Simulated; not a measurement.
# Charge state +1 of Sr_Al in AlN (P6_3mc), part 2 of 2

How does the lattice of AlN (P6_3mc) respond to Sr_Al at charge +1, and which states lie at the filling edge? The model is a cell of 72 host atoms with 1 Al taken out and 1 Sr put in.

Plane-wave PAW DFT, r2SCAN; relaxation and single points of a defect supercell at fixed charge in a uniform background.

So far: Set-up; Relaxing the atoms, r2SCAN.

## Step 2: Relaxing the atoms, r2SCAN (continued)

Level of this step: plane-wave PAW DFT, r2SCAN; relaxation of all atoms of a defect supercell at fixed charge in a uniform background; PAW set soft_1.

Relaxation path:

```csv
step,energy less that of the first step (eV),largest force component (eV/Å)
1,0.0000,9.4363
2,-5.7345,4.7116
3,-7.8882,0.9532
4,-8.1141,0.6888
5,-8.1851,0.4025
6,-8.2175,0.2465
7,-8.2328,0.1920
8,-8.2467,0.1065
9,-8.2517,0.0767
10,-8.2539,0.1165
11,-8.2547,0.0499
12,-8.2552,0.0217
13,-8.2555,0.0114
```

The atoms that moved most (Å, from the sites as typed, ahead of the random displacement, the mean shift of all atoms taken out):

| atom | dx | dy | dz | length |
| --- | --- | --- | --- | --- |
| N11 | -0.365 | -0.204 | -0.161 | 0.448 |
| N43 | -0.005 | 0.417 | -0.161 | 0.447 |
| N40 | 0.006 | -0.004 | 0.362 | 0.363 |
| N35 | 0.286 | -0.164 | -0.123 | 0.352 |
| Al9 | -0.062 | -0.036 | -0.141 | 0.158 |
| Al41 | 0.000 | 0.071 | -0.141 | 0.158 |
| Al13 | -0.011 | -0.012 | 0.111 | 0.112 |
| Al45 | 0.005 | 0.015 | 0.110 | 0.111 |

The largest force component ends at 0.0114 eV/Å, within the tolerance of 0.02 eV/Å. The energy fell by 8.26 eV, counted from the randomly displaced start.

Neighbours of Sr34 at the end:

```csv
atom,distance (Å)
N35,2.275
N43,2.289
N11,2.290
N40,2.325
N36,2.943
Al42,3.145
Al10,3.145
Al33,3.155
Al41,3.158
Al9,3.158
Al66,3.186
Al2,3.186
Al45,3.201
Al13,3.203
Al58,3.204
Al26,3.204
```

## Step 3: Single point

Defect states can disperse in a cell of this size, so the energy is taken again at a 2×2×2 shifted mesh, on the relaxed structure. This run also reports how far each state near the gap is spread, and the spin density at the nuclei.

The sampling is now a 2×2×2 shifted mesh.

File qp1_M2.point/input.yaml:

```yaml
crystal:
  checkpoint: "../qp1_M2.relax.run"
  host: checkpoint
total_charge: 1
basis:
  ecutwfc: 500
  xc_grid: 2
hamiltonian:
  xc: r2scan
  pseudopotentials: { kind: paw, paw: { folder: soft_1 } }
kpoints:
  mp_grid: { grid: [2, 2, 2], shift: [0.5, 0.5, 0.5] }
magnetization:
  spin_polarized: true
  initial_magnetization: 2
  spin_locking: { lock_magnetization: hard }
scf:
  occupations: { method: fermi_dirac, width: 0.01 }
  max_iter: 100
output:
  forces: true
  eigenvalues: true
  charged_corrections:
    epsilon: [4.49, 4.49, 4.72]
    static_epsilon: [8.15, 8.15, 9.65]
    defect_position: [0.444444, 0.555556, 0.499602]
  eigenstates: { localisation: true }
  populations: true
  efg: {}
checkpoint:
  read: "../qp1_M2.relax.run"
  write: "../qp1_M2.point.run"
  compress: false
  write_wavefunctions: false
  write_every: 100000
```

Started as:

```console
> dft run input.yaml --threads 4 --pin off --max-ram 7536MiB --backend cpu --events-out ev --progress --plain --runs-dir out
```

Numbers of over 12 decimals in the logs are rounded to 6 here.

The program printed:

```text
[...]
crystal.checkpoint: the structure is that of <dir>, a `relax` run, at its step 13: its result, under r2scan at a charge of 1 e; 72 atoms read, 0 with a starting moment; crystal.structure_sha256 for this input is
Sr: output.efg is read without spin–orbit coupling, which moves field gradients at and beside such atoms by some per cent and up to a factor of two; PAW files take it under magnetization.noncollinear and magnetization.spin_orbit
[...]
Crystal: 72 atoms, lattice volume = 748.907 Å³
Basis set: ecut = 500 eV, 18913 PW (Γ), exchange–correlation on 144×144×150 points (8 copies of the dense FFT grid, shifted against one another)
Bands: 220, of which v1, the nominal top of the filled ones, is band 147 counted from 1 (146 counted from 0)
Symmetry: 1 space group operations
[...]
k-points: 4 of 8 (time reversal used)
[...]
Stability of the state it starts from, as read at its close in the collinear treatment: not read, because the mixer in use, unlike msr1, does not test its closes by its own steps (another_mixer); its run was given moments
Starting moments: Σ|m| = 2 μB on 72 of 72 sites; this step starts from the density that it was given
[...]
SCF iter  12: F=-36441.699073 eV  HF=-36441.699073 eV  |F-HF|=8.92e-9  |Δ(HF+E_count)|=   1.11e-8  Δρ=1.14e-6 (↑8.11e-7 ↓1.14e-6)  dr2=1.73e-8  dr2_τ=2.19e-10  dr2_m=1.23e-9  M=2.000 μB ∫|m|=2.233 μB  ethr=3.04e-11  ⟨swp⟩=4.0  Hψ=5612  notcnv=0
SCF 1 converged in 12 iterations: F = -36441.699073 eV  dr2 = 1.73e-8
[...]
this state was not tested for a lower state beside it, because the mixer in use, unlike msr1, does not test its closes by its own steps (another_mixer; see scf.mixing.algorithm and scf.lower_state_search)
SCF converged after 12 iterations
Magnetization: 2.0000 μB (148.0000 up, 146.0000 down)
Absolute magnetization: 2.2357 μB (∫|ρ↑−ρ↓|, with the PAW one-centre terms)
[...]
Per-site moments (μB) at R_I (Å): [(1.2979376668283634e-5, 0.773037), (-0.000286357, 0.765975), (0.00451586, 0.773067), [... 69 left out ...]
Free energy (F): -36441.699073 eV
[...]
Internal energy: -36441.699073 eV  (E = F + TS)
E sigma→0 (E₀):  -36441.699073 eV
Entropy (-TS):   -0.000000 eV (-0.000 meV/atom)
Fermi energy:    7.672560 (↑ 10.031428, ↓ 7.672501) eV
[...]
--- Forces (eV/Å), atoms counted from 1 ---
  atom   1  Al     0.00670311    -0.03090562    -0.01724834
  atom   2  Al    -0.09236443     0.07148240    -0.05696727
  [... 8 atoms left out ...]
  atom  11  N      0.10104547    -0.05534508     0.08714228
  [... 14 atoms left out ...]
  atom  26  Al    -0.07487584    -0.10711229     0.02960502
  [... 7 atoms left out ...]
  atom  34  Sr    -0.14257634     0.06893867    -0.13297927
  atom  35  N      0.12279389    -0.07791324     0.00451962
  atom  36  N     -0.01488991     0.01295063     0.02811797
  atom  37  Al     0.01484975    -0.00210884    -0.00096095
  [... 2 atoms left out ...]
  atom  40  N     -0.04501503     0.03234382     0.06354239
  [... 2 atoms left out ...]
  atom  43  N      0.09131392    -0.04448667     0.08662094
  [... 1 atom left out ...]
  atom  45  Al     0.03348869    -0.03455201    -0.01350512
  [... 12 atoms left out ...]
  atom  58  Al     0.06625825     0.11702825     0.03734420
  [... 14 atoms left out ...]
  max |Σ_I F_I| component: 2.04e-2 eV/Å
--- PAW observables at the nuclei: V_zz in 10²¹ V/m², potentials from the cell's mean, atoms counted from 1 ---
  [... 20 lines on atoms farther from the defect left out ...]
  atom  11  N  V_zz =    +6.278437   η = 0.0283   by run symmetry: allowed
            electrostatic potential = -516.310631 V   contact ρ = 1413.443303 e/Å³   contact ρ_s (e/Å³): all electrons +0.621890, valence +1.253537
  [... 28 lines on atoms farther from the defect left out ...]
  atom  26  Al V_zz =    -1.116128   η = 0.2024   by run symmetry: allowed
[...]
atom  34  Sr V_zz =    -8.198028   η = 0.3648   by run symmetry: allowed
[...]
atom  35  N  V_zz =    +2.085743   η = 0.0581   by run symmetry: allowed
[...]
atom  36  N  V_zz =    +0.509685   η = 0.3177   by run symmetry: allowed
[...]
atom  37  Al V_zz =    -1.147405   η = 0.3531   by run symmetry: allowed
[...]
atom  40  N  V_zz =    -2.130661   η = 0.0526   by run symmetry: allowed
[...]
atom  43  N  V_zz =    +6.266714   η = 0.0290   by run symmetry: allowed
[...]
atom  45  Al V_zz =    -1.058158   η = 0.5529   by run symmetry: allowed
[...]
atom  58  Al V_zz =    -1.119956   η = 0.1964   by run symmetry: allowed
[...]
F Makov-Payne    = n/a  (the rows are of the electrons' constant alone; dft place-levels tells what screens the charge)
[...]
--- Band table (eV; the first three rows and the last of 8) ---
[...]
[... further k-points left out ...]
--- Löwdin populations: 72 sites ---
  site symbol       q [e]    m [muB]
     0     Al      1.8486    -0.0003
     1     Al      1.9002    -0.0190
  [... 8 atoms left out ...]
    10      N      5.9216     0.6218
  [... 14 atoms left out ...]
    25     Al      1.8959    -0.0126
  [... 7 atoms left out ...]
    33     Sr      8.0423     0.0387
    34      N      6.0599     0.3334
    35      N      6.0443     0.0300
    36     Al      1.8919    -0.0012
  [... 2 atoms left out ...]
    39      N      6.1642     0.0296
  [... 2 atoms left out ...]
    42      N      5.9221     0.6212
  [... 1 atom left out ...]
    44     Al      1.8975    -0.0011
  [... 12 atoms left out ...]
    57     Al      1.8961    -0.0126
  [... 14 atoms left out ...]
  spilling = 0.008865 (of n_electrons = 294.000000)
```

Elapsed: 3.9 min, on 4 threads of Arm Neoverse V1, shared host; peak memory 4.6 GiB.

The column dr2 measures how far the density is from self-consistency, as an energy; F and HF (Harris–Foulkes) agree once it is small.

Under r2SCAN at a 2×2×2 shifted mesh the largest force component on this structure is 0.16 eV/Å, so it isn't at rest in these settings.

From eigenstates.tsv, first k-point; energies on the run's zero. The participation number counts the atoms that a state is spread over, of 72; bands count from 0.

```
spin  band  energy (eV)  occupation  participation  largest share on  share
down   140        6.748        1.00           41.9               N52   0.04
down   141        6.766        1.00           42.7               N71   0.04
down   142        6.822        1.00           37.0               N39   0.06
down   143        6.877        1.00           42.3               N23   0.04
down   144        7.300        1.00            6.5               N35   0.35
down   145        7.507        1.00            4.2               N40   0.47
down   146        7.959        0.00            6.6               N43   0.26
down   147        8.118        0.00            6.7               N11   0.25
down   148       12.848        0.00           26.1              Sr34   0.14
down   149       13.027        0.00           38.3              Sr34   0.10
down   150       13.168        0.00           35.9              Sr34   0.11
  up   142        6.705        1.00           37.0               N35   0.07
  up   143        6.745        1.00           38.8               N23   0.06
  up   144        6.793        1.00           38.2               N39   0.06
  up   145        6.874        1.00           41.6               N55   0.04
  up   146        6.937        1.00            8.2               N35   0.32
  up   147        7.464        1.00            3.8               N40   0.49
  up   148       12.806        0.00           25.1              Sr34   0.14
  up   149       12.998        0.00           37.6              Sr34   0.10
  up   150       13.125        0.00           30.1              Sr34   0.13
  up   151       13.164        0.00           43.6              Sr34   0.09
  up   152       13.264        0.00           55.7              Sr34   0.05
```

Under r2SCAN at the first k-point of a 2×2×2 shifted mesh, the highest filled state is spin down, spread over 4 of 72 atoms, and the lowest empty one, 0.45 eV above it, is spin down, spread over 7 of 72 atoms.

Löwdin populations of the atoms near the centre, and their excess over far atoms of the same element, which can also hold differences between inequivalent host sites (the log counts sites from 0):

| atom | distance from the centre (Å) | electrons | excess |
| --- | --- | --- | --- |
| Sr34 | 0.09 | 8.042 | - |
| N35 | 2.24 | 6.060 | -0.003 |
| N40 | 2.26 | 6.164 | 0.102 |
| N43 | 2.33 | 5.922 | -0.140 |
| N11 | 2.34 | 5.922 | -0.141 |
| N36 | 3.01 | 6.044 | -0.018 |
| Al58 | 3.15 | 1.896 | 0.046 |
| Al26 | 3.15 | 1.896 | 0.046 |

The largest moments in the atoms' spheres: N11 0.43, N43 0.43, N35 0.23, N51 0.10, N59 0.09, N27 0.09 μB.

Contact couplings A = (2/3) μ0 ge μB gN μN ρs / (2S h), for each element's most abundant magnetic isotope:

```
atom  isotope  distance from the centre (Å)  contact spin density (e/Å³)  A (MHz)
Sr34     87Sr                          0.09                         1.80    -25.9
 N11      14N                          2.34                        0.622     14.9
 N43      14N                          2.33                        0.620     14.9
Al10     27Al                          3.20                       -0.150    -13.0
Al42     27Al                          3.19                       -0.150    -12.9
Al66     27Al                          3.18                       -0.124    -10.7
 Al2     27Al                          3.19                       -0.124    -10.7
 Al9     27Al                          3.23                       -0.107     -9.2
Al41     27Al                          3.22                       -0.107     -9.2
 N35      14N                          2.24                        0.293      7.0
```

From the caveats of place-levels on the r2SCAN run of this state at a 2×2×2 shifted mesh, each cut to its opening words:

- charge +1 (2 μB): it parts from the run at its places by a charge that spreads by about 1.7 Å along one vector (1.4 Å or more is wide), by its potential at epsilon [4.49, 4.49, [...]
- charge +1 (2 μB): its alignment with the host at atomic sites is doubtful: the mean over the far sites moves by -0.1008 eV from their farther parts to their nearer, more than [...]
- charge +1 (2 μB): its displacements don't fall off away from the defect: farther atoms stand 0.023 Å off the host's places
- charge +1 (2 μB): flagged: stability check not made

## Step 4: Outcome

* charge: +1
* total moment: 2.00 μB, locked in the input
* energy gained in the first finished relaxation of this state as set up: 8.26 eV, from the randomly displaced start
* largest displacement from the ideal sites: 0.45 Å
* neighbours of Sr34: N 2.27, N 2.29, N 2.29, N 2.32, N 2.94, Al 3.15, Al 3.15, Al 3.16, Al 3.16, Al 3.16, Al 3.19, Al 3.19, Al 3.20, Al 3.20 Å
* correction by place-levels, image charge and alignment (r2SCAN): 0.48 eV
* move of Sr34 off its site: 0.08 Å
* highest filled state at the first k-point: spin down, spread over 4 of 72 atoms
* lowest empty state at the first k-point: 0.45 eV above it, spin down, spread over 7 of 72 atoms
* largest moment in an atom's sphere: 0.43 μB on N11; 1 other comes within a tenth of that

In words: At charge +1 the cell relaxes by 8.26 eV from its start (a figure that depends in part on that start) in its first finished relaxation; after the last one (r2SCAN) atoms stand up to 0.45 Å from the ideal sites; at the first k-point the highest filled state is spread over 4 of 72 atoms and the lowest empty one lies 0.45 eV above it. place-levels (r2SCAN) holds charge +1 at 2 μB (lowest) and 0 μB (0.49 eV over the lowest), and puts (+1/0) at 0.43 eV above the valence top, with a gap of 4.88 eV. The energy fell by 8.255 eV from the randomly displaced start; against the sites as typed, N11 ends farthest off, by 0.45 Å, once the mean shift is taken out. Against a neutral run at the same places, place-levels reads the difference in charge as wide (1.70 Å where it is widest against the cell, wide from 1.40 Å); the carrier so read can be that of either run. Keep in mind: r2SCAN makes the gap too small and tends to spread out bound carriers; force components of up to 0.16 eV/Å remain in a run at the final settings.

[Logs are printed without paths, hosts, clocks, repeated set-up lines and the standing remarks that a program may print on its own settings, such as how far it seeks lower states.]

[Hosts, paths, dates, database ids (printed as entryN), source tags and the programs' standing remarks are cut or masked in the printed files.]

[A defect's name tells the site on which it was built; relaxed atoms can leave that site.]

[For some hosts the program warned that the k-mesh of the response run may be too coarse for force constants and the static dielectric constant; such warnings are not shown here.]
